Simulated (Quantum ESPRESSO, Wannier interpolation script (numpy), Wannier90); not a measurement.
# TiSi2: spin Hall conductivity from Wannier functions, part 2 of 2

Wanted: a Wannier model of TiSi2 with spin–orbit coupling and its spin Hall conductivity.

Quantum ESPRESSO and Wannier90; PBE, plane waves, spinors with spin–orbit coupling; Wannier interpolation.

So far. Step 2 (SCF on spinors): The run, held to time reversal, converged; its Fermi energy lies at 12.61 eV on this program's zero.

The database entry behind the starting cell is an old determination (1939), so it need not match the best structure at ambient conditions.

## (7) Check of the interpolation

Level of this step: PBE plane-wave DFT on spinors with spin-orbit coupling, PseudoDojo norm-conserving fully relativistic potentials; Wannier interpolation (Wannier90).

Before any sum the model is held against the path.

Input file w.win:

```
(the same file with)
geninterp = true
```

Run with:

```
$ OMP_NUM_THREADS=1 postw90.x w > geninterp.out
```

Output:

```text
[excerpt: banners, tables of k-points and intermediate centres left out]
                                    SYSTEM
                                    ------
                              Lattice Vectors (Ang)
                    a_1     0.000000   4.118000   4.261500
                    a_2     2.386500   0.000000   4.261500
                    a_3     2.386500   4.118000   0.000000
                   Unit Cell Volume:      83.76069  (Ang^3)
                        Reciprocal-Space Vectors (Ang^-1)
                    b_1    -1.316402   0.762893   0.737203
                    b_2     1.316402  -0.762893   0.737203
                    b_3     1.316402   0.762893  -0.737203
 *----------------------------------------------------------------------------*
 |   Site       Fractional Coordinate          Cartesian Coordinate (Ang)     |
 +----------------------------------------------------------------------------+
 | ti   1   0.75000   0.75000   0.75000   |    3.57975   6.17700   6.39225    |
 | ti   2   0.50000   0.50000   0.50000   |    2.38650   4.11800   4.26150    |
 | si   1   0.08300   0.41700   0.08300   |    1.19325   0.68359   2.13075    |
 | si   2   0.41700   0.08300   0.41700   |    1.19325   3.43441   2.13075    |
 | si   3   0.16700   0.83300   0.16700   |    2.38650   1.37541   4.26150    |
 | si   4   0.83300   0.16700   0.83300   |    2.38650   6.86059   4.26150    |
 *----------------------------------------------------------------------------*
 *-------------------------------- POSTW90 -----------------------------------*
 |  Number of Wannier Functions               :                68             |
 |  Number of electrons per state             :                 1             |
 |  Scissor shift applied to conduction bands :             0.000             |
[... cut ...]
 *----------------------------------------------------------------------------*
 *------------------------Generic Band Interpolation--------------------------*
 |  Compute Properties at given k-points      :                 T             |
 |  Calculate band gradients                  :                 F             |
 |  Write data into a single file             :                 T             |
 *----------------------------------------------------------------------------*
 *---------------------------------- K-MESH ----------------------------------*
 +----------------------------------------------------------------------------+
 |                    Distance to Nearest-Neighbour Shells                    |
 |                    ------------------------------------                    |
 |          Shell             Distance (Ang^-1)          Multiplicity         |
 |          -----             -----------------          ------------         |
 +----------------------------------------------------------------------------+
 | The b-vectors are chosen automatically                                     |
 | The following shells are used:                       1,  2,  3             |
 +----------------------------------------------------------------------------+
 |                        Shell   # Nearest-Neighbours                        |
 |                        -----   --------------------                        |
 |                          1               2                                 |
 |                          2               2                                 |
 |                          3               8                                 |
 +----------------------------------------------------------------------------+
 | Completeness relation is fully satisfied [Eq. (B1), PRB 56, 12847 (1997)]  |
 +----------------------------------------------------------------------------+
 |                  b_k Vectors (Ang^-1) and Weights (Ang^2)                  |
 |                  ----------------------------------------                  |
 |            No.         b_k(x)      b_k(y)      b_k(z)        w_b           |
 |            ---        --------------------------------     --------        |
 +----------------------------------------------------------------------------+
 |                           b_k Directions (Ang^-1)                          |
 |                           -----------------------                          |
 |            No.           x           y           z                         |
 |            ---        --------------------------------                     |
 +----------------------------------------------------------------------------+
 Reading restart information from file w.chk :
 written on   at 02:42:56 ... done
 *---------------------------------------------------------------------------*
 |                      Generic Band Interpolation routines                  |
 *---------------------------------------------------------------------------*
 |                                All done.                                  |
 *---------------------------------------------------------------------------*
 *===========================================================================*
 *===========================================================================*
 All done: postw90 exiting
[key lines of the parts left out:]
|  Fermi energy (eV)                         :             0.000             |
```

Hardware: 1 MPI rank of Arm Neoverse V1, shared host.

Wannier model against the run's bands. The electronic bands at the labelled points (eV, zero at the Fermi level; # counts the bands kept):

```
  point    #15    #16    #17    #18    #19    #20    #21    #22
      Γ  -1.87  -1.87  -1.64  -1.64  -1.43  -1.43  -0.86  -0.86
halfway  -1.61  -1.61  -1.45  -1.45  -1.41  -1.41  -1.21  -1.21
      Y  -2.29  -2.29  -0.72  -0.72  -0.72  -0.72   1.47   1.47
halfway  -1.02  -1.02  -0.64  -0.64  -0.64  -0.64   1.05   1.05
      T  -1.14  -1.14  -0.58  -0.58  -0.58  -0.58   1.10   1.10
halfway  -1.22  -1.22  -0.49  -0.49  -0.49  -0.49   1.05   1.05
      Z  -1.48  -1.48  -0.88  -0.88  -0.88  -0.88   1.06   1.06
halfway  -1.65  -1.65  -1.61  -1.61  -1.28  -1.28  -1.01  -1.01
      Γ  -1.87  -1.87  -1.64  -1.64  -1.43  -1.43  -0.86  -0.86
halfway  -0.26  -0.26  -0.11  -0.11   0.14   0.14   0.22   0.22
     Σ0  -0.35  -0.35   0.09   0.09   0.13   0.13   1.01   1.01
```

The same for DFT:

```
point    #15    #16    #17    #18    #19    #20    #21    #22
    Γ  -1.87  -1.87  -1.64  -1.64  -1.43  -1.43  -0.86  -0.86
    Y  -2.33  -2.33  -0.78  -0.78  -0.78  -0.78   1.35   1.35
    T  -1.18  -1.18  -0.58  -0.58  -0.58  -0.58   1.01   1.01
    Z  -1.53  -1.53  -0.96  -0.96  -0.96  -0.96   0.89   0.89
    Γ  -1.87  -1.87  -1.64  -1.64  -1.43  -1.43  -0.86  -0.86
   Σ0  -0.36  -0.36   0.09   0.09   0.16   0.16   0.90   0.90
```

This step gave:

- miss along the path near the Fermi energy, r.m.s.: 0.0662 eV
- miss along the path near the Fermi energy, largest: 0.2256 eV

## (8) Interpolation on dense meshes

Now the model is summed over the zone. Several meshes show the convergence; the finer ones use the symmetry of the state to skip equivalent points.

A script takes Wannier90's subspace and gauge as they are, with no iterations of its own, and reads the exact spin matrices. Pairs of states closer than 0.02 eV are damped in the spin and orbital sums (the key broadening serves the optics alone). Meshes are rounded to multiples of the Wannier mesh, and the results are averaged over the point group, which imposes its zeros and equalities. 

Input file berry.in:

```
seed = w
model = wannier90
reduce_mesh = true
fermi_energy = 12.61314
temperature = 300
threads = 4
electrons = 24
meshes = 12 12 12  24 24 24  33 33 33
outer_window = -0.1 42.73
frozen_window = -0.1 14.61
broadening = 0.05
```

Run with:

```
$ python berry.py berry.in
```

Output:

```text
Wannier interpolation of Berry-phase quantities

 bands 138, functions 68, k-points 27 (3 3 3), neighbours 12
 states in the outer window: 128 to 136; frozen: 26 to 30
 subspace: Omega_I = 57.6794 A^2 [...]; least singular value of the projections 1.32e-01; [...]; share on the trial orbitals 0.9175
 total spread 109.3918 A^2
   n      centre (A)                     spread (A^2)
   1    3.5798    6.1770    6.3923     2.7681
   2    3.5798    6.1770    6.3923     2.7681
   3    3.5798    6.1770    6.3922     3.0382
   4    3.5797    6.1770    6.3922     3.0382
   5    3.5798    6.1770    6.3923     2.6584
   6    3.5798    6.1770    6.3923     2.6584
[...]
sums are averaged over 16 operations of the point group (8 with time reversal)
 Fermi level of the model for 24 electrons at 300 K: 12.7511 eV (+138 meV from the typed one)
 model ready after 9 s

 anomalous Hall conductivity at the Fermi level (S/cm)
   mesh            T = 0: yz          zx          xy    |  T: yz          zx          xy       seconds   points summed
   12   12   12          0.0         0.0         0.0  |         0.0         0.0         0.0       6.4      1728
   24   24   24          0.0         0.0         0.0  |         0.0         0.0         0.0       9.4      2565
   33   33   33          0.0         0.0         0.0  |         0.0         0.0         0.0      21.4      5832
 mesh 12 12 12: spin Hall z:xy x:yz y:zx     -48.8     -41.5     -57.8; orbital    2103.3    1793.8    2618.2; Nernst   0.000   0.000   0.000
 mesh 24 24 24: spin Hall z:xy x:yz y:zx     -71.4     -50.1     -56.1; orbital    1995.1    1866.6    2487.1; Nernst   0.000   0.000   0.000
 mesh 33 33 33: spin Hall z:xy x:yz y:zx     -58.8     -52.1     -56.3; orbital    2054.0    1864.0    2502.8; Nernst   0.000   0.000   0.000
 largest part removed by the averaging on the shifted mesh 12 12 12 (noise of model and mesh): ahc 2, shc 4, ohc 83

 at the Fermi level, T = 300 K: states below 24.007, density of states 2.113 /eV a cell
[...]
plasma energies xx yy zz (eV):    5.714    5.260    5.322
[...]
spin Hall conductivity ((hbar/e) S/cm); rows current, columns field
   x         0.0        0.0        0.0
             0.0        0.0      -52.1
             0.0       51.7        0.0
   y         0.0        0.0       57.0
             0.0        0.0        0.0
           -56.3        0.0        0.0
   z         0.0      -58.8        0.0
            57.2        0.0        0.0
             0.0        0.0        0.0
 orbital (atom-centred) Hall conductivity ((hbar/e) S/cm); rows current, columns field
   x         0.0        0.0        0.0
             0.0        0.0     1864.0
             0.0    -2456.5        0.0
   y         0.0        0.0    -2424.8
             0.0        0.0        0.0
          2502.8        0.0        0.0
   z         0.0     2054.0        0.0
         -1379.0        0.0        0.0
             0.0        0.0        0.0
[...]
done after 46 s
```

Elapsed: 47 s, on 4 threads; peak memory 0.72 GiB.

The model misses the run's bands near the Fermi energy by more than 50 meV r.m.s. or 400 meV, so its sums are not taken as properties.

Read from the output:

| Item | Value |
| --- | --- |
| least singular value of the projections | 0.1323 |
| miss along the path near the Fermi energy, r.m.s. | 0.0662 eV |
| miss along the path near the Fermi energy, largest | 0.2256 eV |

## (9) Spin Hall conductivity by postw90

postw90 gives one component by its own formula, as a check of size and sign.

Input file w.win:

```
(the same file with)
berry = true
berry_task = shc
shc_method = qiao
berry_kmesh = 9 9 9
shc_alpha = 1
shc_beta = 2
shc_gamma = 3
kubo_adpt_smr = false
kubo_smr_fixed_en_width = 0.05
fermi_energy_min = 11.6131
fermi_energy_max = 13.6131
fermi_energy_step = 0.1
```

Run with:

```
$ OMP_NUM_THREADS=1 mpirun -n 4 postw90.x w > shc.out
```

Output:

```text
[excerpt: banners, tables of k-points and intermediate centres left out]
                                    SYSTEM
                                    ------
                              Lattice Vectors (Ang)
                    a_1     0.000000   4.118000   4.261500
                    a_2     2.386500   0.000000   4.261500
                    a_3     2.386500   4.118000   0.000000
                   Unit Cell Volume:      83.76069  (Ang^3)
                        Reciprocal-Space Vectors (Ang^-1)
                    b_1    -1.316402   0.762893   0.737203
                    b_2     1.316402  -0.762893   0.737203
                    b_3     1.316402   0.762893  -0.737203
 *----------------------------------------------------------------------------*
 |   Site       Fractional Coordinate          Cartesian Coordinate (Ang)     |
 +----------------------------------------------------------------------------+
 | ti   1   0.75000   0.75000   0.75000   |    3.57975   6.17700   6.39225    |
 | ti   2   0.50000   0.50000   0.50000   |    2.38650   4.11800   4.26150    |
 | si   1   0.08300   0.41700   0.08300   |    1.19325   0.68359   2.13075    |
 | si   2   0.41700   0.08300   0.41700   |    1.19325   3.43441   2.13075    |
 | si   3   0.16700   0.83300   0.16700   |    2.38650   1.37541   4.26150    |
 | si   4   0.83300   0.16700   0.83300   |    2.38650   6.86059   4.26150    |
 *----------------------------------------------------------------------------*
 *-------------------------------- POSTW90 -----------------------------------*
 |  Number of Wannier Functions               :                68             |
 |  Number of electrons per state             :                 1             |
 |  Scissor shift applied to conduction bands :             0.000             |
[... cut ...]
 | Completeness relation is fully satisfied [Eq. (B1), PRB 56, 12847 (1997)]  |
 +----------------------------------------------------------------------------+
 |                  b_k Vectors (Ang^-1) and Weights (Ang^2)                  |
 |                  ----------------------------------------                  |
 |            No.         b_k(x)      b_k(y)      b_k(z)        w_b           |
 |            ---        --------------------------------     --------        |
 +----------------------------------------------------------------------------+
 |                           b_k Directions (Ang^-1)                          |
 |                           -----------------------                          |
 |            No.           x           y           z                         |
 |            ---        --------------------------------                     |
 +----------------------------------------------------------------------------+
 Reading restart information from file w.chk :
 written on   at 02:42:56 ... done
 Reading overlaps from w.mmn in get_AA_R
 Computed and read Wannier centres different. This can happen for guiding_centres=T
 Reading spin matrices from w.spn in get_SS_R : Created
 Reading spin matrices from w.spn in get_SHC_R : Created
 Reading overlaps from w.mmn in get_SHC_R
 Properties calculated in module  b e r r y
   * Spin Hall Conductivity
     Qiao's SHC (Phys.Rev.B 98.214402)
     Fermi energy scan
 Calculation started
   k-points       wall      diff
 Interpolation grid: 9 9 9
 Using fixed smearing
       fixed smearing width    0.050 eV
 Output data files related to Spin Hall conductivity:
   * w-shc-fermiscan.dat
 All done: postw90 exiting
[key lines of the parts left out:]
|  Fermi energy     :      21 steps from   11.613 to   13.613 eV             |
```

T = 0 K, mesh [9, 9, 9]. The spin Hall conductivity, z:xy by shift of the Fermi energy, zero at the Fermi energy typed for the model:

```
shift of the Fermi energy (eV)  spin Hall conductivity, z:xy ((hbar/e) S/cm)
                        -1.000                                         -93.3
                        -0.900                                         -41.8
                        -0.800                                          -186
                        -0.700                                         -60.3
                        -0.600                                         -34.9
                        -0.500                                          -166
                        -0.400                                         -39.8
                        -0.300                                         -49.6
                        -0.200                                         -67.4
                        -0.100                                         -33.1
                         0.000                                         -37.1
                         0.100                                         -17.3
                         0.200                                         -26.1
                         0.300                                          -128
                         0.400                                         -36.5
                         0.500                                         -20.6
                         0.600                                         -21.6
                         0.700                                         -23.5
                         0.800                                          -149
                         0.900                                          -8.4
                         1.000                                          -4.9
```

The scan is centred on the Fermi energy typed for the model. At zero temperature and on this coarse mesh it is a rough check.

## (10) What came out

```yaml
hall_conductivities: none obtained
```

What this shows: No Hall value is taken from this chain: the model missed its limits, as told above.

[Logs and program files are shortened in this print: banners, set-up blocks, solver, clock and traceback lines can be left out without a mark of their own.]

[Logs are printed without paths, hosts, clocks, repeated set-up lines and the standing remarks that a program may print on its own settings, such as how far it seeks lower states.]

[Hosts, paths, dates, database ids (printed as entryN), source tags and the programs' standing remarks are cut or masked in the printed files.]

[Where a cell is said to come from a database of computed structures, the database is the Materials Project.]

[Lattice constants of own cells that a recipe calls measured were typed without a cited source.]

[This study's Quantum ESPRESSO runs used version 7.5.]
